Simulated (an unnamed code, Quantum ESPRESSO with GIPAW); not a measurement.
# From a shielding tensor to span, skew and asymmetry: 15N in BN

The database entry behind the starting cell differs from later determinations by our own check (about 0.3 % short, minor phase), so it need not match the best structure at ambient conditions.

A GIPAW calculation (PBE, plane-wave PAW, Quantum ESPRESSO with GIPAW in a patched development version; no macroscopic shape term) gives this shielding tensor, in ppm and Cartesian axes, for one N site of BN (atom 1; bound to B3; site symmetry -6m2):

```
     35.04        0.00        0.00
      0.00       35.04        0.00
      0.00        0.00      255.56
```

The cell is the P6_3/mmc form of a database entry, static and at 0 K.

**Task.** Find the isotropic shielding, the principal values, span and skew, and the reduced anisotropy and asymmetry.

1. The isotropic value is a third of the trace: (35.04 + 35.04 + 255.56) / 3 = 108.5 ppm.

2. Line positions depend to first order on the symmetric part alone, (σ + σᵀ)/2, which here differs from the tensor by rounding at most. Less the isotropic value it is

```
    -73.51        0.00        0.00
      0.00      -73.51        0.00
      0.00        0.00      147.01
```

3. For this traceless matrix D, let p = tr(D²)/6 = 5403 and q = det(D)/2 = 397173. With φ = arccos(q / p^(3/2)) / 3 = 0.00°, the eigenvalues are 2√p cos(φ + 120°·m): 147.0, -73.5 and -73.5. So σ11 = 35.0, σ22 = 35.0 and σ33 = 255.6 ppm.

4. Span Ω = σ33 − σ11 = 220.5 ppm. Skew κ = 3(σ_iso − σ22)/Ω = 1.00.

5. In the Haeberlen order, zz is the value farthest from σ_iso (255.6), yy the nearest (35.0). The reduced anisotropy is σ_zz − σ_iso = 147.0 ppm and η = (σ_yy − σ_xx)/(σ_zz − σ_iso) = 0.00. η = 0 and κ = ±1 follow from the axis through the site.

6. From the shielding alone, a static powder pattern of a rigid site is 220.5 ppm wide, with its peak 220.5 ppm from the most shielded edge.

Wall times in the study that this comes from, which may hold more runs than are used here (PBE, BN, 4 atoms, k-mesh 10×10×3, cutoff 55 Ry), all on 4 MPI ranks of Arm Neoverse V2, shared host:

| program | run | wall time |
| --- | --- | --- |
| Quantum ESPRESSO | SCF | 4.9 s |
| Quantum ESPRESSO's gipaw.x | NMR shieldings | 31 s |

Each time is that of one step. Some steps read the files of earlier runs, which need not all be listed here.

[Banner, clock, file and message-heading lines were taken out of the pw.x and gipaw.x logs.]

[Logs are printed without paths, hosts, clocks, repeated set-up lines and the standing remarks that a program may print on its own settings, such as how far it seeks lower states.]

[Hosts, paths, dates, database ids (printed as entryN), source tags and the programs' standing remarks are cut or masked in the printed files.]

[This study's Quantum ESPRESSO runs used a patched development version (8.0dev).]
